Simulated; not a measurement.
# Charge state −2 of Sc_Sn in SnO2 (P4_2/mnm), part 2 of 2

Wanted: the geometry of Sc_Sn at charge −2 in SnO2 (P4_2/mnm), and the states that it brings. We take a cell of 72 host atoms with 1 Sn taken out and 1 Sc put in.

Plane-wave PAW DFT, r2SCAN; relaxation and single points of a defect supercell at fixed charge in a uniform background.

So far: The starting structure; Relaxing the atoms, r2SCAN.

## Step 3: Single point

Level of this step: plane-wave PAW DFT, r2SCAN; single point of a charged defect supercell on the structure relaxed with r2SCAN; PAW set soft_1.

The relaxed structure is kept and the sampling changed to a 2×2×2 shifted mesh. This run also reports how far each state near the gap is spread, and the spin density at the nuclei.

The sampling is now a 2×2×2 shifted mesh.

File qm2_M1.point/input.yaml:

```yaml
crystal:
  checkpoint: "../qm2_M1.relax.run"
  host: checkpoint
total_charge: -2
basis:
  ecutwfc: 500
  xc_grid: 2
hamiltonian:
  xc: r2scan
  pseudopotentials: { kind: paw, paw: { folder: soft_1 } }
kpoints:
  mp_grid: { grid: [2, 2, 2], shift: [0.5, 0.5, 0.5] }
magnetization:
  spin_polarized: true
  initial_magnetization: 1
  spin_locking: { lock_magnetization: hard }
scf:
  occupations: { method: fermi_dirac, width: 0.01 }
  max_iter: 100
output:
  forces: true
  eigenvalues: true
  charged_corrections:
    epsilon: [4.6, 4.6, 4.91]
    static_epsilon: [13.48, 13.48, 10.42]
    defect_position: [0.5, 0.5, 0.666667]
  eigenstates: { localisation: true }
  populations: true
  efg: {}
  band_densities: [{ bands: [v1, v1] }, { bands: [c1, c1] }]
  write_density: true
  write_potential: true
  volumetric_format: npy
  elf: true
checkpoint:
  read: "../qm2_M1.relax.run"
  write: "../qm2_M1.point.run"
  compress: false
  write_wavefunctions: false
  write_every: 100000
```

Launch:

```bash
$ dft run input.yaml --threads 4 --pin off --max-ram 15073MiB --backend cpu --events-out ev --progress --plain --runs-dir out
```

Numbers of over 12 decimals in the logs are rounded to 6 here.

What it wrote:

```text
[...]
crystal.checkpoint: the structure is that of <dir>, a `relax` run, at its step 4: its result, under r2scan at a charge of -2 e; 72 atoms read, 1 with a starting moment; crystal.structure_sha256 for this input is
Sn: output.efg is read without spin–orbit coupling, which moves field gradients at and beside such atoms by some per cent and up to a factor of two; PAW files take it under magnetization.noncollinear and magnetization.spin_orbit
[...]
Crystal: 72 atoms, lattice volume = 869.415 Å³
Basis set: ecut = 500 eV, 22119 PW (Γ), exchange–correlation on 144×144×144 points (8 copies of the dense FFT grid, shifted against one another)
Bands: 384, of which v1, the nominal top of the filled ones, is band 312 counted from 1 (311 counted from 0)
Symmetry: 1 space group operations
[...]
k-points: 4 of 8 (time reversal used)
[...]
Stability of the state it starts from, as read at its close in the collinear treatment: not read, because the mixer in use, unlike msr1, does not test its closes by its own steps (another_mixer); its run was given moments
Starting moments: Σ|m| = 1 μB on 1 of 72 sites; this step starts from the density that it was given
[...]
SCF iter   8: F=-168314.798207 eV  HF=-168314.798207 eV  |F-HF|=2.61e-8  |Δ(HF+E_count)|=   9.58e-9  Δρ=1.10e-6 (↑1.01e-6 ↓1.10e-6)  dr2=1.88e-8  dr2_τ=2.92e-10  dr2_m=1.48e-10  M=1.000 μB ∫|m|=1.059 μB  ethr=9.88e-12  ⟨swp⟩=7.5  Hψ=15682  notcnv=0
SCF 1 converged in 8 iterations: F = -168314.798207 eV  dr2 = 1.88e-8
[...]
this state was not tested for a lower state beside it, because the mixer in use, unlike msr1, does not test its closes by its own steps (another_mixer; see scf.mixing.algorithm and scf.lower_state_search)
SCF converged after 8 iterations
Magnetization: 1.0000 μB (312.0000 up, 311.0000 down)
Absolute magnetization: 1.0416 μB (∫|ρ↑−ρ↓|, with the PAW one-centre terms)
[...]
Per-site moments (μB) at R_I (Å): [(0.00865337, 0.848323), (0.0096752, 0.848930), (0.00840256, 0.848323), [... 69 left out ...]
Free energy (F): -168314.798207 eV
[...]
Internal energy: -168314.798207 eV  (E = F + TS)
E sigma→0 (E₀):  -168314.798207 eV
Fermi energy:    11.804110 (↑ 12.492100, ↓ 10.286050) eV
[...]
--- Forces (eV/Å), atoms counted from 1 ---
  atom   1  Sn     0.00008674    -0.00437174    -0.00288785
  atom   2  Sn    -0.00132293    -0.00051047     0.00546475
  [... 15 atoms left out ...]
  atom  18  O      0.00030063     0.00062084    -0.01565966
  [... 9 atoms left out ...]
  atom  28  O     -0.00649560     0.00603786     0.00390493
  [... 5 atoms left out ...]
  atom  34  O     -0.00730877     0.00225664    -0.00772342
  [... 10 atoms left out ...]
  atom  45  O      0.00312759    -0.00222183     0.00996271
  [... 5 atoms left out ...]
  atom  51  O      0.00411302    -0.00778586    -0.00594142
  [... 1 atom left out ...]
  atom  53  O      0.01139523     0.01136069     0.02429973
  [... 2 atoms left out ...]
  atom  56  Sn     0.00223921     0.00006230     0.00201396
  [... 5 atoms left out ...]
  atom  62  Sn     0.00510564     0.00173946    -0.00035559
  [... 5 atoms left out ...]
  atom  68  Sc     0.00670167    -0.00444815     0.00035990
  [... 2 atoms left out ...]
  atom  71  O      0.00132262     0.00018956     0.01237265
  [... 1 atom left out ...]
  max |Σ_I F_I| component: 7.54e-4 eV/Å
--- PAW observables at the nuclei: V_zz in 10²¹ V/m², potentials from the cell's mean, atoms counted from 1 ---
  [... 34 lines on atoms farther from the defect left out ...]
  atom  18  O  V_zz =    -7.932286   η = 0.8388   by run symmetry: allowed
            electrostatic potential = -627.378168 V   contact ρ = 2155.650243 e/Å³   contact ρ_s (e/Å³): all electrons +0.253021, valence +0.263689
  [... 18 lines on atoms farther from the defect left out ...]
  atom  28  O  V_zz =    +8.308559   η = 0.8138   by run symmetry: allowed
[...]
atom  34  O  V_zz =    +8.311411   η = 0.8134   by run symmetry: allowed
[...]
atom  45  O  V_zz =    +8.313777   η = 0.8138   by run symmetry: allowed
[...]
atom  51  O  V_zz =    +8.310961   η = 0.8149   by run symmetry: allowed
[...]
atom  53  O  V_zz =   -10.401942   η = 0.1432   by run symmetry: allowed
[...]
atom  56  Sn V_zz =    -4.243520   η = 0.3649   by run symmetry: allowed
[...]
atom  62  Sn V_zz =    -4.237886   η = 0.3701   by run symmetry: allowed
[...]
atom  68  Sc V_zz =    +3.162554   η = 0.3161   by run symmetry: allowed
[...]
atom  71  O  V_zz =    -7.933198   η = 0.8370   by run symmetry: allowed
[...]
F Makov-Payne    = n/a  (the rows are of the electrons' constant alone; dft place-levels tells what screens the charge)
[...]
--- Band table (eV; the first three rows and the last of 8) ---
[...]
[... further k-points left out ...]
--- Löwdin populations: 72 sites ---
  site symbol       q [e]    m [muB]
     0     Sn     12.1837     0.0276
     1     Sn     12.1881     0.0304
  [... 15 atoms left out ...]
    17      O      6.8520     0.0122
  [... 9 atoms left out ...]
    27      O      6.8616     0.0089
  [... 5 atoms left out ...]
    33      O      6.8617     0.0089
  [... 10 atoms left out ...]
    44      O      6.8619     0.0089
  [... 5 atoms left out ...]
    50      O      6.8618     0.0089
  [... 1 atom left out ...]
    52      O      6.8741     0.0085
  [... 2 atoms left out ...]
    55     Sn     12.1791     0.0185
  [... 5 atoms left out ...]
    61     Sn     12.1791     0.0185
  [... 5 atoms left out ...]
    67     Sc      9.7247     0.0086
  [... 2 atoms left out ...]
    70      O      6.8520     0.0121
  [... 1 atom left out ...]
  spilling = 0.005073 (of n_electrons = 623.000000)
--- Band densities, each state counted as filled ---
  window                                       electrons  max residual (eV)  cut levels
  bands: [v1, v1]                    1.000000 + 1.000000             1.8e-4           0
  bands: [c1, c1]                    1.000000 + 1.000000             6.0e-5           0
```

Run time: 8.2 min. Hardware: 4 threads of Arm Neoverse V1, shared host; peak memory 8.1 GiB; 32 min of CPU time.

Under r2SCAN at a 2×2×2 shifted mesh the largest force component on this structure is 0.02 eV/Å.

From eigenstates.tsv, first k-point; energies on the run's zero. The participation number counts the atoms that a state is spread over, of 72; bands count from 0.

```tsv
spin	band	energy (eV)	occupation	participation	largest share on	share
down	305	8.289	1.00	32.4	O23	0.05
down	306	8.305	1.00	38.4	O18	0.05
down	307	8.409	1.00	23.9	O34	0.08
down	308	8.412	1.00	28.6	O18	0.07
down	309	8.480	1.00	19.2	O71	0.10
down	310	8.743	1.00	32.9	O51	0.06
down	311	11.826	0.00	68.4	Sn1	0.02
down	312	13.249	0.00	47.3	Sn26	0.04
down	313	13.374	0.00	49.9	Sn56	0.04
down	314	13.544	0.00	58.3	Sn7	0.04
down	315	13.970	0.00	56.3	Sn13	0.03
up	306	8.287	1.00	38.5	O18	0.05
up	307	8.391	1.00	23.9	O28	0.08
up	308	8.394	1.00	28.4	O18	0.07
up	309	8.463	1.00	19.2	O71	0.10
up	310	8.725	1.00	32.6	O51	0.06
up	311	11.775	1.00	68.4	Sn1	0.02
up	312	13.200	0.00	47.3	Sn26	0.04
up	313	13.329	0.00	50.2	Sn56	0.04
up	314	13.497	0.00	58.5	Sn7	0.04
up	315	13.925	0.00	56.7	Sn13	0.03
up	316	14.138	0.00	5.1	Sc68	0.43
```

Under r2SCAN at the first k-point of a 2×2×2 shifted mesh, the highest filled state is spin up, spread over 68 of 72 atoms, and the lowest empty one, 0.05 eV above it, is spin down, spread over 68 of 72 atoms.

Valence electrons by atom (Löwdin), nearest atoms first, with the excess over far atoms of the same element, which can also hold differences between inequivalent host sites (the log counts sites from 0):

```tsv
atom	distance from the centre (Å)	electrons	excess
Sc68	0.00	9.725	-
O18	2.08	6.852	-0.023
O71	2.09	6.852	-0.023
O51	2.10	6.862	-0.014
O45	2.10	6.862	-0.013
O34	2.10	6.862	-0.014
O28	2.10	6.862	-0.014
Sn56	3.18	12.179	-0.004
```

The atoms' spheres hold 0.59 of the 1 μB, none over 0.02 μB.

Isotropic hyperfine couplings from the contact spin densities (Fermi contact term with core polarisation, no dipolar part), the largest:

```tsv
atom	isotope	distance from the centre (Å)	contact spin density (e/Å³)	A (MHz)
Sn8	119Sn	7.45	6.73	-1671.3
Sn2	119Sn	7.45	6.73	-1671.0
Sn37	119Sn	5.86	6.05	-1503.3
Sn19	119Sn	5.86	6.05	-1503.1
Sn1	119Sn	5.86	6.01	-1492.2
Sn55	119Sn	5.86	6.00	-1489.5
Sn32	119Sn	4.76	5.93	-1473.9
Sn50	119Sn	4.75	5.92	-1471.1
Sn26	119Sn	5.73	5.86	-1455.1
Sn20	119Sn	5.73	5.86	-1454.6
```

Spin density in the ab plane at fractional z = 0.667, through the centre, with atoms of Sn and O and Sc within 0.45 Å of it.

Ten even steps from '0' (-0.41 × 1e-2 e/Å³) to '9' (3.85 × 1e-2 e/Å³), each cell a mean:
```
011111000111100111110001110
111111001111111111110011111
111111012311111111110123111
111111013531111111110134211
111111111211011100000112100
000001110000000000000000000
001111011100000012310010001
101352101111111114941011111
111242101111111113421011111
111111001111001111110011111
111100000110000011100111111
001111000110111001100111110
011111000110011001100011110
111111000111000011100011111
111110011221110111100122111
111110016721111111110145211
111110014621000011110123100
000000001110000000011011000
000111000000010011111110001
101231101111111113410111111
111342101111111114420011111
111111001111111111110011111
111100001111111111000111111
001111001111000111100111110
```
Columns run along a (9.5 Å), rows up along b (9.5 Å). Atoms in or near the plane, at fractional coordinates: Sn at (0.00, 0.00), O at (0.15, 0.15), O at (0.34, 0.35), Sn at (0.00, 0.50), O at (0.15, 0.65), O at (0.35, 0.85), Sn at (0.50, 0.00), O at (0.65, 0.15), O at (0.85, 0.35), Sc at (0.50, 0.50), O at (0.65, 0.66), O at (0.85, 0.85).

ELF in the ab plane at fractional z = 0.667, through the centre, with atoms of Sn and O and Sc within 0.45 Å of it. It is the smooth field of the valence electrons, not physical close to the nuclei.

Ten even steps from '_' (0.00) to '@' (0.84), each cell a mean:
```
____::..______..--==::::______......______::==--::..__
..::....____::**@@@@##==::....::..______==%%@@@@**::..
......______==%%@@%%@@%%--......______..**@@@@%%@@**::
____________==%%%%==##@@**..__________..**@@**++@@%%--
____________::**%%%%@@@@**..______..____--##%%@@@@%%--
__..--++++--..::++%%%%**::____::++**++::..--##%%##++..
__==%%@@@@%%==....::::..____::##@@@@@@##--....::..____
..**@@%%**%%%%--____________==%%@@##**@@**::__________
..++@@%%++@@@@==____________::##@@####@@##::________..
::::**@@@@@@%%--________::==----##@@@@@@**..____....::
__..::==##**==..______--######++::**##**::______..::__
____........__________++##..==##::__..________......__
____::..______..====..==##==**##::________::==--::..__
..::....____::**@@@@##--==##**--________==%%@@%%**::..
......______==%%@@%%@@%%::____________..**@@@@%%@@**::
____________==%%%%==%%@@**..__________..**@@**++@@%%--
____________::##@@%%@@@@**..__________..==%%%%@@@@%%--
__..--++++::..::**%%%%**--____::==++==::..--##%%%%++..
__==%%@@@@##==....::::..____::**@@@@%%**::__..::..____
..**@@%%**%%##--____________--%%@@####%%**..__________
..++@@%%++@@@@==__________..::##@@**##@@##::________..
::::**@@@@@@%%--______..::::::--%%@@@@@@**..____....::
__..::==##**==..____..::..____..--**##**::______..::__
____........________....______........________......__
```
Columns run along a (9.5 Å), rows up along b (9.5 Å). Atoms in or near the plane, at fractional coordinates: Sn at (0.00, 0.00), O at (0.15, 0.15), O at (0.34, 0.35), Sn at (0.00, 0.50), O at (0.15, 0.65), O at (0.35, 0.85), Sn at (0.50, 0.00), O at (0.65, 0.15), O at (0.85, 0.35), Sc at (0.50, 0.50), O at (0.65, 0.66), O at (0.85, 0.85).

Valence density in the ab plane at fractional z = 0.667, through the centre, with atoms of Sn and O and Sc within 0.45 Å of it. It is the smooth field of the valence electrons, not physical close to the nuclei.

Ten even steps from '_' (0 e/Å³) to '@' (11 e/Å³), each cell a mean:
```
##==..__________________--##**::__________________::**
....____________________......______________________..
________________::==::..__________________..--==..____
________________--**==..__________________..++**--____
________________..--::______________________::--..____
______________________________________________________
______....________________________....________________
____..--++::____________________::++==..______________
____..==**--____________________::++++..______________
______......______________________....________________
==::____________________..----..__________________..--
@@++..__________________==##**::__________________::##
##==..__________________--++==..__________________::**
....______________________....______________________..
________________::==::____________________..----..____
________________--**==..__________________..++**--____
________________..--::______________________::--..____
______________________________________________________
______....________________________....________________
____..--++::____________________::++==..______________
____..==**--____________________::++++..______________
______..::..____________________......________________
==::____________________::==--..__________________..--
@@++..________________..++@@%%--__________________::##
```
Columns run along a (9.5 Å), rows up along b (9.5 Å). Atoms in or near the plane, at fractional coordinates: Sn at (0.00, 0.00), O at (0.15, 0.15), O at (0.34, 0.35), Sn at (0.00, 0.50), O at (0.15, 0.65), O at (0.35, 0.85), Sn at (0.50, 0.00), O at (0.65, 0.15), O at (0.85, 0.35), Sc at (0.50, 0.50), O at (0.65, 0.66), O at (0.85, 0.85).

From the caveats of place-levels on the r2SCAN run of this state at a 2×2×2 shifted mesh, each cut to its opening words:

- charge −2 (1 μB): it parts from the run at its places by a charge that spreads by about 3.7 Å along one vector (1.6 Å or more is wide), by its potential at epsilon [4.6, 4.6, [...]
- charge −2 (1 μB): a band-filling correction moves a carrier to the host's band edge, which changes its energy by -1.452 eV
- charge −2 (1 μB): flagged: stability check not made

## Step 4: What came out

```yaml
charge: −2
total_moment: 1.00 μB, locked in the input
energy_gained_in_the_first_finished_relaxation_of_this_state_as_set_up: 2.16 eV, from the randomly displaced start
largest_displacement_from_the_ideal_sites: 0.04 Å
neighbours_of_sc68: O 2.09, O 2.09, O 2.10, O 2.10, O 2.10, O 2.10 Å
move_of_sc68_off_its_site: 0.00 Å
highest_filled_state_at_the_first_k_point: spin up, spread over 68 of 72 atoms
lowest_empty_state_at_the_first_k_point: 0.05 eV above it, spin down, spread over 68 of 72 atoms
```

At charge −2 the cell relaxes by 2.16 eV from its start (a figure that depends in part on that start) in its first finished relaxation; after the last one (r2SCAN) atoms stand up to 0.04 Å from the ideal sites; at the first k-point the highest filled state is spread over 68 of 72 atoms and the lowest empty one lies 0.05 eV above it. place-levels (r2SCAN) holds charge −2 at 1 μB, and puts (−1/−2) at 1.81 eV (with band filling) above the valence top, with a gap of 1.80 eV. The energy fell by 2.161 eV from the randomly displaced start; against the sites as typed, O34 ends farthest off, by 0.04 Å, once the mean shift is taken out. Against a neutral run at the same places, place-levels reads the difference in charge as wide (3.69 Å where it is widest against the cell, wide from 1.65 Å); the carrier so read can be that of either run. Under r2SCAN at a 2×2×2 shifted mesh, the place-levels run that reads this state adds a band-filling term of -1.45 eV, which it does where it finds carriers beyond a band edge of the host. Under r2SCAN the spin or a carrier reads as spread out; as far as it is, those hyperfine couplings shrink as the cell grows and aren't those of a centre alone. Keep in mind: r2SCAN makes the gap too small and tends to spread out bound carriers; spin–orbit coupling, which can matter with heavy atoms, is left out.

[Logs are printed without paths, hosts, clocks, repeated set-up lines and the standing remarks that a program may print on its own settings, such as how far it seeks lower states.]

[Hosts, paths, dates, database ids (printed as entryN), source tags and the programs' standing remarks are cut or masked in the printed files.]

[A defect's name tells the site on which it was built; relaxed atoms can leave that site.]

[For some hosts the program warned that the k-mesh of the response run may be too coarse for force constants and the static dielectric constant; such warnings are not shown here.]
